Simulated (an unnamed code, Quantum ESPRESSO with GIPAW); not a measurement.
**Shieldings and field gradients in KCaF3**

Wanted: NMR shieldings and quadrupolar couplings for each site of KCaF3.

Method: DFT, PBE, plane-wave PAW (pslibrary 1.0.0 recipes), scalar-relativistic, GIPAW; a patched development version of the program, in Quantum ESPRESSO with GIPAW 8.0dev (patched build).

## 1. Set-up

It takes space group Pm-3m (No. 221, cubic). The conventional cell has a = 4.482 Å, b = 4.482 Å, c = 4.482 Å, α = 90.00°, β = 90.00°, γ = 90.00°. Nearest to Ca lie 6 F at 2.24 Å. K has 12 F at 3.17 Å nearest. Nearest to F lie 2 Ca at 2.24 Å and 4 K at 3.17 Å. Farther neighbours and most contacts between anions are not listed.

The cell is a computed entry of the Materials Project; it need not be the form that is stable at ambient conditions.

A relaxation of the atoms beforehand (unnamed code) moved none by more than 0.003 Å.

## 2. Self-consistent run

The shielding is a linear response of the occupied states, which this run provides. It is converged far beyond what an energy needs, since the response uses the wavefunctions themselves. No empty states are asked for: the response is solved without them. The mesh has a spacing of 0.36 Å⁻¹ at most. The PAW files were made with ld1.x from the pslibrary 1.0.0 recipes, with GIPAW reconstruction switched on.

Input file scf.in:

```
&control
  calculation = 'scf'
  prefix = 'x'
  outdir = './tmp/'
  pseudo_dir = './'
/
&system
  ibrav = 0
  nat = 5
  ntyp = 3
  ecutwfc = 55
  ecutrho = 330
  nbnd = 20
/
&electrons
  conv_thr = 1.0d-10
  mixing_beta = 0.7
  electron_maxstep = 100
/
ATOMIC_SPECIES
  Ca 40.078 Ca.pbe-spn-kjpaw_psl.1.0.0-gipaw.UPF
  K 39.098 K.pbe-spn-kjpaw_psl.1.0.0-gipaw.UPF
  F 18.998 F.pbe-n-kjpaw_psl.1.0.0-gipaw.UPF
CELL_PARAMETERS angstrom
  4.48172600 0.00000000 0.00000000
  0.00000000 4.48172600 0.00000000
  0.00000000 0.00000000 4.48172600
ATOMIC_POSITIONS crystal
  Ca 0.00000000 0.00000000 0.00000000
  K 0.50000000 0.50000000 0.50000000
  F 0.50000000 0.00000000 0.00000000
  F 0.00000000 0.00000000 0.50000000
  F 0.00000000 0.50000000 0.00000000
K_POINTS automatic
  4 4 4 0 0 0
```

Command:

```sh
> mpirun -np 2 pw.x -nk 2 -in scf.in > scf.out
```

Log:

```text
using ibrav=0 with symmetry is DISCOURAGED, use correct ibrav instead

     bravais-lattice index     =            0
     lattice parameter (alat)  =       8.4692  a.u.
     unit-cell volume          =     607.4807 (a.u.)^3
     number of atoms/cell      =            5
     number of atomic types    =            3
     number of electrons       =        40.00
     number of Kohn-Sham states=           20
     kinetic-energy cutoff     =      55.0000  Ry
     charge density cutoff     =     330.0000  Ry
     scf convergence threshold =      1.0E-10
     mixing beta               =       0.7000
     number of iterations used =            8  plain     mixing
     Exchange-correlation= SLA-PW-PBX-PBC
                           (   1   4   3   4   0   0   0)
[...]
Ca               10.00    40.07800     Ca( 1.00)
     K                 9.00    39.09800     K ( 1.00)
     F                 7.00    18.99800     F ( 1.00)

     48 Sym. Ops., with inversion, found
[...]
number of k points=    10
[...]
Dense  grid:    61445 G-vectors     FFT dimensions: (  50,  50,  50)

     Smooth grid:    33371 G-vectors     FFT dimensions: (  40,  40,  40)

     Check: negative core charge=   -0.000003

     Initial potential from superposition of free atoms

     starting charge      39.9763, renormalised to      40.0000
     Starting wfcs are   28 randomized atomic wfcs

     Self-consistent Calculation

     iteration #  1     ecut=    55.00 Ry     beta= 0.70
     Davidson diagonalization with overlap
     ethr =  1.00E-02,  avg # of iterations =  1.7

     total energy              =    -424.95652477 Ry
     estimated scf accuracy    <       0.79931959 Ry

     iteration #  2     ecut=    55.00 Ry     beta= 0.70
     Davidson diagonalization with overlap
     ethr =  2.00E-03,  avg # of iterations =  4.4

     total energy              =    -425.20798353 Ry
     estimated scf accuracy    <       1.11621587 Ry

     iteration #  3     ecut=    55.00 Ry     beta= 0.70
     Davidson diagonalization with overlap
     ethr =  2.00E-03,  avg # of iterations =  2.6

     total energy              =    -425.36070775 Ry
     estimated scf accuracy    <       0.03586562 Ry

[...]
total energy              =    -425.41406447 Ry
[...]
iteration # 11     ecut=    55.00 Ry     beta= 0.70
     Davidson diagonalization with overlap
     ethr =  1.26E-11,  avg # of iterations =  4.1

     total energy              =    -425.41406447 Ry
     estimated scf accuracy    <          4.0E-09 Ry

     iteration # 12     ecut=    55.00 Ry     beta= 0.70
     Davidson diagonalization with overlap
     ethr =  9.88E-12,  avg # of iterations =  2.0

     End of self-consistent calculation
     [one-electron energies left out]

!    total energy              =    -425.41406447 Ry
     total all-electron energy =     -3165.161950 Ry
     estimated scf accuracy    <          6.6E-11 Ry

     The total energy is the sum of the following terms:
     one-electron contribution =    -132.11868268 Ry
     hartree contribution      =      86.04114188 Ry
     xc contribution           =     -52.49340655 Ry
     ewald contribution        =    -177.90604907 Ry
     one-center paw contrib.   =    -148.93706804 Ry

     convergence has been achieved in  12 iterations
[...]
JOB DONE.
```

Elapsed: 23 s, on 2 MPI ranks of Arm Neoverse V1, shared host; peak memory 0.37 GiB; 46 s of CPU time.

It converged in 12 cycles to an estimated accuracy of 7e-11 Ry, on 10 irreducible k-points.

## 3. Magnetic response

The job finds the current that a weak uniform field induces (applied as a long wave, q_gipaw) and the field that this current makes at each nucleus. On atoms with p or d valence electrons much of the paramagnetic part arises close to the nucleus, where the PAW partial waves rebuild the true states. pawproj makes the reconstruction use the PAW data sets' own projectors.

Input file nmr.in:

```
&inputgipaw
  job = 'nmr'
  prefix = 'x'
  tmp_dir = './tmp/'
  restart_mode = 'from_scratch'
  verbosity = 'low'
  q_gipaw = 0.01
  spline_ps = .true.
  conv_threshold = 1.0d-14
  use_nmr_macroscopic_shape = .true.
  pawproj(1) = .true.
  pawproj(2) = .true.
  pawproj(3) = .true.
/
```

Command:

```sh
> mpirun -np 2 gipaw.x -nk 2 -in nmr.in > nmr.out
```

Log:

```text
[banner, memory and clock lines left out]
[a note of our patched build left out]

     Parallelizing q-star over 1 images

     IMPORTANT: XC functional enforced from input :
     Exchange-correlation= PBE
                           (   1   4   3   4   0   0   0)
     Any further DFT definition will be discarded
     Please, verify this is what you really want

     Check: negative core charge=   -0.000003
[...]
projs nearly linearly dependent: l=0  n1,n2= 1, 2  s=  0.99170024
[...]
projs nearly linearly dependent: l=0  n1,n2= 1, 2  s=  0.99585241
[...]
alpha_pv=     71.0175 eV

     spline_ps is .false., expect some extrapolation errors

     q-space interpolation up to    66.00 Rydberg

     GIPAW job: nmr
     NMR macroscopic correction: yes
             0.6667          0.0000          0.0000
             0.0000          0.6667          0.0000
             0.0000          0.0000          0.6667
[...]
Computing the magnetic susceptibility     isolve=0    ethr=  0.1000E-13
     Starting from scratch
     k-point #    1 of     5      pool #  1    cpu time:       2.8
[...]
End of magnetic susceptibility calculation

     f-sum rule (1st term):
           -37.1374          0.0000          0.0000
             0.0000        -37.1374          0.0000
             0.0000          0.0000        -37.1374

     f-sum rule (2nd term):
            -1.5001          0.0000          0.0000
             0.0000         -1.5001          0.0000
             0.0000          0.0000         -1.5001

     f-sum rule (should be   -38.6248):
           -38.6375          0.0000          0.0000
             0.0000        -38.6375          0.0000
             0.0000          0.0000        -38.6375

[... susceptibilities left out ...]
     Contributions to the NMR chemical shifts: -------------------------------

     Macroscopic shape contribution in ppm:                    7.33
             7.3293         -0.0000         -0.0000
            -0.0000          7.3293         -0.0000
            -0.0000         -0.0000          7.3293

     Core contribution in ppm:

     Atom  1  Ca  pos: (  0.000000  0.000000  0.000000)  core sigma:        1265.05
     Atom  2  K   pos: (  0.500000  0.500000  0.500000)  core sigma:        1193.41
     Atom  3  F   pos: (  0.500000  0.000000  0.000000)  core sigma:         306.42
     Atom  4  F   pos: (  0.000000  0.000000  0.500000)  core sigma:         306.42
     Atom  5  F   pos: (  0.000000  0.500000  0.000000)  core sigma:         306.42

     Bare contribution in ppm:

     Atom  1  Ca  pos: (  0.000000  0.000000  0.000000)  bare sigma:         102.29
[...]
Atom  2  K   pos: (  0.500000  0.500000  0.500000)  bare sigma:         128.39
[...]
Atom  3  F   pos: (  0.500000  0.000000  0.000000)  bare sigma:          82.39
[...]
Atom  4  F   pos: (  0.000000  0.000000  0.500000)  bare sigma:          82.39
[...]
Atom  5  F   pos: (  0.000000  0.500000  0.000000)  bare sigma:          82.39
[...]
Diamagnetic contribution in ppm:

     Atom  1  Ca  pos: (  0.000000  0.000000  0.000000)  dia sigma:          -4.17
[...]
Atom  2  K   pos: (  0.500000  0.500000  0.500000)  dia sigma:          -4.07
[...]
Atom  3  F   pos: (  0.500000  0.000000  0.000000)  dia sigma:          42.97
[...]
Atom  4  F   pos: (  0.000000  0.000000  0.500000)  dia sigma:          42.97
[...]
Atom  5  F   pos: (  0.000000  0.500000  0.000000)  dia sigma:          42.97
[...]
Paramagnetic contribution in ppm:

     Atom  1  Ca  pos: (  0.000000  0.000000  0.000000)  para sigma:        -522.64
[...]
Atom  2  K   pos: (  0.500000  0.500000  0.500000)  para sigma:        -175.12
[...]
Atom  3  F   pos: (  0.500000  0.000000  0.000000)  para sigma:         132.81
[...]
Atom  4  F   pos: (  0.000000  0.000000  0.500000)  para sigma:         132.81
[...]
Atom  5  F   pos: (  0.000000  0.500000  0.000000)  para sigma:         132.81
[...]
Paramagnetic US occ-occ contribution in ppm:

     Atom  1  Ca  pos: (  0.000000  0.000000  0.000000)  para_oo sigma:          -4.39
[...]
Atom  2  K   pos: (  0.500000  0.500000  0.500000)  para_oo sigma:          -0.30
[...]
Atom  3  F   pos: (  0.500000  0.000000  0.000000)  para_oo sigma:           1.21
[...]
Atom  4  F   pos: (  0.000000  0.000000  0.500000)  para_oo sigma:           1.21
[...]
Atom  5  F   pos: (  0.000000  0.500000  0.000000)  para_oo sigma:           1.21
[...]
Paramagnetic US L_R Q_R contribution in ppm:

     Atom  1  Ca  pos: (  0.000000  0.000000  0.000000)  para_lq sigma:         260.02
[...]
Atom  2  K   pos: (  0.500000  0.500000  0.500000)  para_lq sigma:         108.02
[...]
Atom  3  F   pos: (  0.500000  0.000000  0.000000)  para_lq sigma:        -315.58
[...]
Atom  4  F   pos: (  0.000000  0.000000  0.500000)  para_lq sigma:        -315.58
[...]
Atom  5  F   pos: (  0.000000  0.500000  0.000000)  para_lq sigma:        -315.58
[...]
Total NMR chemical shifts in ppm: ---------------------------------------
     (adopting the Simpson convention for anisotropy and asymmetry)-----------

     Atom  1  Ca  pos: (  0.000000  0.000000  0.000000)  Total sigma:        1103.50
          1103.4962         -0.0000          0.0000
             0.0000       1103.4962          0.0000
             0.0000          0.0000       1103.4962

     Ca      1    anisotropy:      0.00    eta:    0.0000
[...]
Atom  2  K   pos: (  0.500000  0.500000  0.500000)  Total sigma:        1257.67
          1257.6661         -0.0000          0.0000
            -0.0000       1257.6661          0.0000
             0.0000         -0.0000       1257.6661

     K       2    anisotropy:      0.00    eta:    0.0000
[...]
Atom  3  F   pos: (  0.500000  0.000000  0.000000)  Total sigma:         257.55
           395.8812         -0.0000          0.0000
            -0.0000        188.3829         -0.0000
             0.0000         -0.0000        188.3829

     F       3    anisotropy:    207.50    eta:    0.0000
[...]
Atom  4  F   pos: (  0.000000  0.000000  0.500000)  Total sigma:         257.55
[... its tensor is left out ...]
     Atom  5  F   pos: (  0.000000  0.500000  0.000000)  Total sigma:         257.55
[... its tensor is left out ...]
```

Wall time 2.9 min (2 MPI ranks); peak memory 0.3 GiB; 5.8 min of CPU time.

The f-sum rule is met to 0.013 of 38.6 (0.03 %). Converged shieldings require that this miss be small, but a small miss does not prove them.

From the symmetric part of each tensor, with principal values σ11 ≤ σ22 ≤ σ33: σ_iso is their mean, the span is σ33 − σ11 and the skew 3(σ_iso − σ22)/span. (gipaw.x prints an anisotropy in another convention.)

```csv
site,atom no.,atoms in cell,σ_iso (ppm),span (ppm),skew
Ca,1,1,1096,0,-
K,2,1,1250.3,0.0,-
F,3,3,250.2,207.5,1.00
```

The printed totals hold a macroscopic shape term of 7.3 ppm, which is taken off the shieldings here and below (some reference lines add a sphere's term back, as they say). It is the term of a spherical sample, from the valence susceptibility, a rough estimate, since the susceptibility converges slowly and lacks part of the PAW terms. Differences within the crystal don't depend on it, but shieldings of different compounds can't be compared to better than a few ppm without it.

Ca and K sit on cubic site symmetry, where the tensor must be isotropic. An axis of order three or more runs through F, so two principal values coincide and the skew is ±1. In this run the largest span is that of F (site symmetry 4/mmm), with principal values 181.1, 181.1 and 388.6 ppm.

The quadrupolar nuclei (43Ca and 39K) sit on sites where the field gradient vanishes by symmetry, so they have no quadrupolar coupling.

## 4. From shieldings to shifts

Covalently bonded atoms count as neighbours within 1.18 times the sum of their radii. Otherwise a cation's neighbours lie within 1.2 times its shortest bond (1.3 for large cations, each anion's radius taken off where they differ), and an anion's are the cations that count it.

```csv
site,atom no.,atoms in cell,surroundings,bonds (Å),σ_iso (ppm)
Ca,1,1,CaF6,2.241,1096
K,2,1,KF12,3.169,1250.3
F,3,3,bound to Ca2K4,2.24 to 3.17,250.2
```

Simulated spectrum: 19F MAS at 60 kHz, 11.7 T (468.9 MHz), lines broadened by 2 ppm; the axis counts ppm from the isotropic position of F, as −Δσ; rigid lattice, with dipolar and J couplings left out. Its lines over 1.5 % of the strongest:

```csv
offset (ppm),area
128.0,0.10
0.0,1.00
-128.0,0.07
-255.9,0.02
```

Spinning sidebands lie 128.0 ppm apart.

## 5. What the settings change

Each row names what was changed: another mesh tests the sampling of the zone; another cutoff tests the basis.

Changes of σ_iso (ppm) against the run above (PBE, cutoffs 55 and 330 Ry, mesh 4×4×4, 6.6 min). Times are CPU times of pw.x and gipaw.x together, on 2 MPI ranks of Arm Neoverse V1, shared host; on a shared host they are rough. A run is marked as doubtful where the f-sum miss passes 0.015 electrons, or that much for each three atoms in larger cells (with Tl, Pb, Hg, Bi or Sn a third of that, or a mesh spacing over 0.26 Å⁻¹), or where the susceptibility is unphysically large.

```
                           run  CPU time  f-sum miss    Ca     K     F
                    mesh 5×5×5   6.8 min       0.010  -0.0  +0.1  +0.2
cutoffs 35 and 320 Ry (marked)   2.9 min        0.13  +0.5  -4.9  +4.3
```

The largest move is -4.9 ppm, on K, from cutoffs 35 and 320 Ry.

## 6. A bad input

One more run, with a slip of the kind that is easily made.

Changes to scf.in since step 2:

```diff
@@ -34,2 +34,2 @@
 K_POINTS automatic
-  4 4 4 0 0 0
+  1 1 1 0 0 0
```

Command:

```sh
> mpirun -np 2 pw.x -in scf.in > scf.out
```

This SCF reached its threshold; then the response:

nmr.in is that of step 3.

Command:

```sh
> mpirun -np 2 gipaw.x -in nmr.in > nmr.out
```

Log:

```text
[banner, memory and clock lines left out]
[a note of our patched build left out]

     Parallelizing q-star over 1 images

     IMPORTANT: XC functional enforced from input :
     Exchange-correlation= PBE
                           (   1   4   3   4   0   0   0)
     Any further DFT definition will be discarded
     Please, verify this is what you really want

     Check: negative core charge=   -0.000003
[...]
projs nearly linearly dependent: l=0  n1,n2= 1, 2  s=  0.99170024
[...]
projs nearly linearly dependent: l=0  n1,n2= 1, 2  s=  0.99585241
[...]
alpha_pv=     73.4602 eV

     spline_ps is .false., expect some extrapolation errors

     q-space interpolation up to    66.00 Rydberg

     GIPAW job: nmr
     NMR macroscopic correction: yes
             0.6667          0.0000          0.0000
             0.0000          0.6667          0.0000
             0.0000          0.0000          0.6667
[...]
Computing the magnetic susceptibility     isolve=0    ethr=  0.1000E-13
     Starting from scratch
[...]
Atom  3  F   pos: (  0.500000  0.000000  0.000000)  para_lq sigma:        -287.78
[...]
Atom  4  F   pos: (  0.000000  0.000000  0.500000)  para_lq sigma:        -287.78
[...]
Atom  5  F   pos: (  0.000000  0.500000  0.000000)  para_lq sigma:        -287.78
[...]
Total NMR chemical shifts in ppm: ---------------------------------------
     (adopting the Simpson convention for anisotropy and asymmetry)-----------

     Atom  1  Ca  pos: (  0.000000  0.000000  0.000000)  Total sigma:        1257.88
[...]
Ca      1    anisotropy:      0.00    eta:    0.0000
[...]
Atom  2  K   pos: (  0.500000  0.500000  0.500000)  Total sigma:         968.94
[...]
K       2    anisotropy:     -0.00    eta:    0.0000
[...]
Atom  3  F   pos: (  0.500000  0.000000  0.000000)  Total sigma:         -40.72
[...]
F       3    anisotropy:     94.04    eta:    0.0000
[...]
Atom  4  F   pos: (  0.000000  0.000000  0.500000)  Total sigma:         -40.72
[...]
Atom  5  F   pos: (  0.000000  0.500000  0.000000)  Total sigma:         -40.72
[...]
```

Wall time 22 s (2 MPI ranks); peak memory 0.28 GiB; 45 s of CPU time.

The run ends without an error, but the fault (Gamma alone for a small cell) moves σ_iso of F by -312.9 ppm (both without the shape term); the f-sum rule is missed by 5.9 electrons. Its numbers are not to be used. The induced current is an integral over the zone, which one k-point of a small cell samples far too coarsely.

## 7. Results

```yaml
19f_shielding_without_shape_term: 250.2 ppm
43ca_shielding_without_shape_term: 1096 ppm
39k_shielding_without_shape_term: 1250.3 ppm
```

**Reading.** 19F has one site (bound to Ca2K4), with isotropic shielding 250.2 ppm (shape term left out). A shift needs a reference, δ = σ_ref − σ, fixed on measured compounds; for 19F of this kind at this level too few were at hand, or they scattered too widely about a line, so none is given. Going to mesh 5×5×5 changes no isotropic shielding by more than 0.18 ppm, so the main run is converged in that respect. A higher cutoff was not carried through on these files. Semilocal functionals place the empty 3d states of Ca too low, which is known to deshield neighbouring F too much. This build of gipaw.x prints that it is not audited and that its numbers are no references by themselves. It also reports spline_ps as false although the input sets it; why was not traced. 1 further run of this session failed or came with warnings and is not shown (1 stopped by an error).

[Banner, clock, file and message-heading lines were taken out of the pw.x and gipaw.x logs.]

[Logs are printed without paths, hosts, clocks, repeated set-up lines and the standing remarks that a program may print on its own settings, such as how far it seeks lower states.]

[Hosts, paths, dates, database ids (printed as entryN), source tags and the programs' standing remarks are cut or masked in the printed files.]

[Where no reference line passes its bar on scatter, no shift is given, so a measured shift of this compound may stand uncompared.]
